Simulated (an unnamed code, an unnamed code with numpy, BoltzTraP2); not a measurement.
# Band extrema and thermoelectric coefficients of MnO2, part 2 of 3

Aim: where do the bands of MnO2 have their extrema, how heavy are electrons and holes, and what Seebeck coefficient follows?

unnamed code; DFT LDA+U, scalar-relativistic, plane waves, PAW.

So far, gap on the ground-state mesh (eV): step 2 (a first look on a coarse mesh) 1.86; step 3 (relaxing the structure) 1.78; step 4 (tight relaxation) 1.77. The relaxed cell has a = 2.853, c = 13.049 Å (conventional setting).

## 8. Effective masses

The curvature is taken from levels at small steps around each extremum, in 13 directions and at two step lengths.

input.yaml

```yaml
crystal:
  lattice:
    - [1.4266601996, 0.8236826503, 4.3495347885]
    - [-1.4266601996, 0.8236826503, 4.3495347885]
    - [0.0, -1.6473653006, 4.3495347885]
  atoms:
    - { symbol: Mn, position: [1.0, 0.0, 0.0], spin: 2.99 }
    - { symbol: O, position: [0.2619152263, 0.2619152263, 0.2619152263] }
    - { symbol: O, position: [0.7380847737, 0.7380847737, 0.7380847737] }
kpoints:
  mp_grid: { grid: [12, 12, 12] }
hamiltonian:
  xc: lda
  hubbard: { sites: [{ species: Mn, l: d, u_eff: 3.9 }] }
scf:
  occupations: { method: gaussian, width: 0.01 }
  n_extra_bands: 9
output:
  eigenvalues: true
  populations: true
  eigenstates:
    kpoints:
      - [0.214497968, 0.214497968, -0.493070684]
      - [0.216314448, 0.212681488, -0.493070684]
      - [0.215546713, 0.215546713, -0.495168175]
      - [0.220035968, 0.220035968, -0.487532684]
      - [0.216523988, 0.213955097, -0.494553834]
      - [0.215040838, 0.212471947, -0.491587534]
      - [0.21969837, 0.21712948, -0.489154727]
      - [0.211866456, 0.209297565, -0.496986641]
      [... 257 more points cut here ...]
magnetization:
  spin_polarized: true
checkpoint:
  read: start.run
  write: ck
  compress: false
  write_wavefunctions: false
  write_every: 100000
```

Started as:

```console
$ dft run input.yaml --threads 2 --pin off --max-ram 5120MiB --backend cpu --events-out ev --progress --plain --runs-dir out
```

The job ended after 4 s (2 threads of AMD EPYC 9R45, shared host; peak memory 0.53 GiB; 7.6 s of CPU time).

Numbers from this step:

```
gap                             : 1.694 eV
least direct gap at the extrema : 1.965 eV
```

Principal masses from central differences at 0.008 and 0.03 1/Å; none where several bands meet, where no mass tensor could be fitted or where the gap at the point is too small for a parabola. Band extrema:

```
      band             point      k1      k2       k3  valleys in the zone  degeneracy  E - E_VBM (eV)  direct gap there (eV)  m1 (m_e)  m2 (m_e)  m3 (m_e)  DOS mass of one valley (m_e)  conductivity mass (m_e)  non-parabolicity (1/eV)
conduction  (0.21,0.21,0.51)  0.2145  0.2145  -0.4931                    6           1           1.694                  1.965     0.549      1.05      1.08                         0.851                    0.809                        -
conduction        Γ-S_0 0.76       0  0.2639  -0.2639                    6           1           2.143                  2.809      1.07      2.22      2.58                          1.83                      1.7                        -
conduction                 Γ       0       0        0                    1           2           2.436                  2.691         -         -         -                             -                        -                        -
   valence  (0.24,0.24,0.39)  0.2446  0.2446   0.3905                    6           1               0                  2.528      1.51      10.1      12.8                           5.8                     3.58                        -
   valence  (0.12,0.25,0.04)  0.1155  0.2492   0.0428                   12           1         -0.0193                  2.418      1.74      4.51      29.1                          6.11                     3.61                        -
```

Cartesian directions of the cell. Directional masses, by row:

```
      band             point  branch from the edge  offset from the edge (eV)  m along 100 (m_e)  m along 010 (m_e)  m along 001 (m_e)  m along 110 (m_e)  m along 101 (m_e)  m along 011 (m_e)  m along 111 (m_e)
conduction  (0.21,0.21,0.51)                     1                          0               1.06               0.56               1.06              0.717               1.06              0.672               0.76
conduction        Γ-S_0 0.76                     1                          0               1.29               1.95               2.08               1.15               1.37               1.79               1.19
conduction                 Γ                     1                          0               1.38               1.38                  -               1.38               2.79               2.56               2.15
conduction                 Γ                     2                          0               1.01               1.01                  -               1.01               1.99               2.12               1.46
   valence  (0.24,0.24,0.39)                     1                          0               9.19               1.58               7.67               2.81               9.04               4.62                5.8
   valence  (0.12,0.25,0.04)                     1                          0               3.17               2.58               7.33               5.72                4.6               2.36               4.19
```

The refined gap is 1.694 eV, 81 meV under the value on the ground-state mesh, which misses an extremum.

## 9. Boltzmann transport at constant relaxation time

Boltzmann transport with one relaxation time: doping only moves the chemical potential, and τ drops out of the Seebeck and Hall coefficients.

This step: DFT LDA+U, scalar-relativistic, plane waves, PAW (unnamed code with numpy post-processing).

Numbers from this step:

| Property | Result |
| --- | --- |
| hole density-of-states mass at 300 K | 13.7 m_e, all valleys |
| electron density-of-states mass at 300 K | 1.83 m_e, all valleys; rough where light |
| gap used | 1.694 eV |

Rigid bands, constant relaxation time; rows that the mesh does not resolve are left out; y agrees with x. Transport, by row, the first 40 of 48 rows:

```
T (K)  doping (cm^-3, + holes)  mu - E_VBM (eV)  S x (uV/K)  S z (uV/K)  sigma/tau x (1/(Ω m s))  sigma/tau z (1/(Ω m s))  kappa_e/tau x (W/(m K s))  kappa_e/tau z (W/(m K s))  S² sigma/tau x (W/(m K² s))  S² sigma/tau z (W/(m K² s))  R_H, B along z (cm³/C)  Lorenz number (1e-8 V²/K²)  conductivity mass (m_e)  minority/majority carriers  mean S with tau ~ 1/DOS (uV/K)
  300                 -1.00e21            1.869       -58.3       -56.6                  2.99e19                  1.91e19                    2.04e14                    1.30e14                      1.02e11                      6.11e10                -0.00562                        2.27                     1.07                    5.20e-32                           -23.4
  300                 -3.00e20            1.772      -113.5      -111.7                  1.02e19                  6.64e18                    6.37e13                    4.12e13                      1.31e11                      8.28e10                 -0.0188                        2.09                    0.941                    7.20e-30                           -71.7
  300                 -1.00e20             1.72      -186.6      -185.1                  3.54e18                  2.33e18                    2.07e13                    1.35e13                      1.23e11                      7.99e10                 -0.0564                        1.94                    0.898                    1.60e-28                          -138.7
  300                 -3.00e19            1.679      -281.3        -280                  1.08e18                  7.13e17                    6.09e12                    3.96e12                      8.55e10                      5.59e10                  -0.188                        1.87                    0.882                    2.60e-27                          -229.9
  300                 -1.00e19            1.648      -373.1        -372                  3.62e17                  2.39e17                    2.01e12                    1.31e12                      5.04e10                      3.31e10                  -0.565                        1.85                    0.877                    2.60e-26                          -320.5
  300                 -3.00e18            1.616      -475.9      -474.7                  1.09e17                  7.19e16                    6.02e11                    3.92e11                      2.47e10                      1.62e10                   -1.88                        1.84                    0.876                    3.00e-25                          -422.7
  300                 -1.00e18            1.587      -570.3      -569.1                  3.63e16                  2.40e16                    2.01e11                    1.30e11                      1.18e10                       7.77e9                   -5.65                        1.83                    0.875                    2.80e-24                            -517
  300                 -1.00e17            1.527      -768.6      -767.4                  3.63e15                  2.40e15                    2.01e10                    1.30e10                       2.15e9                       1.41e9                   -56.5                        1.83                    0.875                    2.80e-22                          -715.2
  300                  1.00e17           0.2443       987.6       977.9                  1.03e15                  1.60e14                     3.77e9                     6.05e8                       1.00e9                       1.53e8                    6.46                        1.23                     3.82                    2.80e-22                            1014
  300                  1.00e18           0.1847       789.1       779.5                  1.03e16                  1.60e15                    3.77e10                     6.05e9                       6.39e9                       9.70e8                   0.646                        1.23                     3.82                    2.80e-24                           816.1
  300                  3.00e18           0.1563       694.4       684.8                  3.08e16                  4.79e15                    1.13e11                    1.82e10                      1.48e10                       2.25e9                   0.215                        1.23                     3.82                    3.10e-25                           721.4
  300                  1.00e19           0.1251       590.7       581.1                  1.03e17                  1.60e16                    3.77e11                    6.06e10                      3.58e10                       5.39e9                  0.0645                        1.23                     3.82                    2.80e-26                           617.7
  300                  3.00e19           0.0965       495.9       486.4                  3.08e17                  4.78e16                    1.13e12                    1.82e11                      7.57e10                      1.13e10                  0.0215                        1.23                     3.82                    3.10e-27                           523.1
  300                  1.00e20           0.0648         392       382.5                  1.02e18                  1.59e17                    3.80e12                    6.10e11                      1.57e11                      2.33e10                 0.00638                        1.24                     3.83                    2.70e-28                           419.5
  300                  3.00e20           0.0345       296.7       287.5                  3.07e18                  4.73e17                    1.16e13                    1.86e12                      2.70e11                      3.91e10                 0.00208                        1.26                     3.83                    2.80e-29                           325.2
  300                  1.00e21          -0.0036       190.7       182.7                  1.02e19                  1.53e18                    4.09e13                    6.64e12                      3.70e11                      5.11e10                 5.81e-4                        1.35                     3.86                    1.90e-30                             222
  600                 -1.00e21            1.849      -110.5      -108.7                  2.77e19                  1.76e19                    3.35e14                    2.15e14                      3.37e11                      2.08e11                -0.00569                        2.02                     1.16                    7.20e-16                           -53.2
  600                 -3.00e20            1.741      -188.6      -186.3                  9.27e18                  5.99e18                    1.05e14                    6.72e13                      3.30e11                      2.08e11                  -0.019                        1.88                     1.03                    1.90e-14                          -130.3
  600                 -1.00e20            1.668      -274.2      -271.7                  3.20e18                  2.08e18                    3.50e13                    2.25e13                      2.41e11                      1.53e11                 -0.0571                        1.82                    0.997                    2.40e-13                          -214.4
  600                 -3.00e19              1.6      -374.4        -372                  9.73e17                  6.33e17                    1.05e13                    6.73e12                      1.36e11                      8.76e10                   -0.19                        1.79                    0.983                    3.00e-12                            -314
  600                 -1.00e19            1.542      -468.1      -465.7                  3.26e17                  2.12e17                    3.49e12                    2.24e12                      7.13e10                      4.59e10                  -0.571                        1.78                    0.979                    2.80e-11                          -407.4
  600                 -3.00e18            1.479      -571.5      -569.1                  9.78e16                  6.37e16                    1.05e12                    6.72e11                      3.19e10                      2.06e10                    -1.9                        1.78                    0.978                    3.10e-10                          -510.7
  600                 -1.00e18            1.422        -666      -663.6                  3.26e16                  2.12e16                    3.49e11                    2.24e11                      1.45e10                       9.35e9                   -5.71                        1.78                    0.978                     2.80e-9                          -605.2
  600                 -1.00e17            1.303      -864.4        -862                  3.26e15                  2.12e15                    3.49e10                    2.24e10                       2.44e9                       1.58e9                   -57.1                        1.78                    0.978                     2.80e-7                          -803.6
  600                  1.00e17           0.5224        1026        1047                  9.93e14                  1.57e14                     7.14e9                     1.95e9                       1.05e9                       1.72e8                    6.74                        1.26                     3.94                     2.80e-7                            1054
  600                  1.00e18           0.4033       827.8       848.8                  9.93e15                  1.57e15                    7.13e10                    1.94e10                       6.81e9                       1.13e9                   0.674                        1.26                     3.94                     2.80e-9                           855.4
  600                  3.00e18           0.3465       733.1       754.2                  2.98e16                  4.70e15                    2.14e11                    5.84e10                      1.60e10                       2.67e9                   0.225                        1.26                     3.94                    3.10e-10                           760.7
  600                  1.00e19           0.2842       629.3       650.4                  9.93e16                  1.57e16                    7.14e11                    1.95e11                      3.93e10                       6.63e9                  0.0674                        1.26                     3.94                    2.80e-11                           656.9
  600                  3.00e19           0.2272       534.6       555.8                  2.98e17                  4.70e16                    2.14e12                    5.85e11                      8.51e10                      1.45e10                  0.0225                        1.26                     3.95                    3.10e-12                           562.2
  600                  1.00e20           0.1641       430.6       452.2                  9.93e17                  1.57e17                    7.18e12                    1.96e12                      1.84e11                      3.20e10                 0.00675                        1.27                     3.95                    2.70e-13                           458.2
  600                  3.00e20           0.1051       335.3         358                  2.97e18                  4.70e17                    2.19e13                    5.99e12                      3.34e11                      6.02e10                 0.00226                        1.29                     3.95                    2.90e-14                           362.7
  600                  1.00e21           0.0345       229.4       256.4                  9.86e18                  1.57e18                    7.66e13                    2.12e13                      5.19e11                      1.03e11                 6.88e-4                        1.37                     3.97                    2.20e-15                           255.8
  900                 -1.00e21            1.814      -153.6        -152                  2.44e19                  1.55e19                    3.94e14                    2.48e14                      5.75e11                      3.58e11                -0.00589                        1.79                     1.32                    2.40e-10                           -84.4
  900                 -3.00e20            1.688      -241.5      -239.4                  8.10e18                  5.19e18                    1.25e14                    7.95e13                      4.73e11                      2.98e11                 -0.0196                        1.72                     1.19                     4.00e-9                          -173.6
  900                 -1.00e20            1.592      -330.9      -328.7                  2.79e18                  1.79e18                    4.25e13                    2.70e13                      3.05e11                      1.94e11                 -0.0589                        1.69                     1.15                     4.20e-8                          -263.1
  900                 -3.00e19            1.495      -432.7      -430.5                  8.46e17                  5.44e17                    1.28e13                    8.13e12                      1.58e11                      1.01e11                  -0.196                        1.68                     1.13                     4.90e-7                          -364.8
  900                 -1.00e19            1.408      -526.8      -524.6                  2.83e17                  1.82e17                    4.27e12                    2.71e12                      7.85e10                      5.01e10                  -0.589                        1.67                     1.13                     4.50e-6                          -458.9
  900                 -3.00e18            1.315      -630.3      -628.1                  8.49e16                  5.47e16                    1.29e12                    8.16e11                      3.37e10                      2.16e10                   -1.96                        1.68                     1.13                     5.00e-5                          -562.5
  900                 -1.00e18            1.229      -724.6      -722.6                  2.83e16                  1.82e16                    4.47e11                    2.76e11                      1.49e10                       9.52e9                   -5.88                        1.74                     1.13                     4.50e-4                            -657
  900                 -1.00e17            1.054      -888.5        -908                  3.00e15                  1.91e15                    2.32e11                    6.56e10                       2.37e9                       1.57e9                   -54.8                        7.44                        -                       0.041                          -846.2
```

Mean of the diagonal. The Seebeck coefficient by p-type doping:

```
p-type doping (cm^-3)  300 K (μV/K)  600 K (μV/K)  900 K (μV/K)
               1.0e17           984          1033           682
               1.0e18           786           835           866
               3.0e18           691           740           776
               1.0e19           588           636           673
               3.0e19           493           542           578
               1.0e20           389           438           474
               3.0e20           294           343           380
               1.0e21           188           238           276
```

(Part 2 of 3 ends here.)

[Launcher and loader lines and one remark on files are left out of these logs.]

[Logs are printed without paths, hosts, clocks, repeated set-up lines and the standing remarks that a program may print on its own settings, such as how far it seeks lower states.]

[Hosts, paths, dates, database ids (printed as entryN), source tags and the programs' standing remarks are cut or masked in the printed files.]
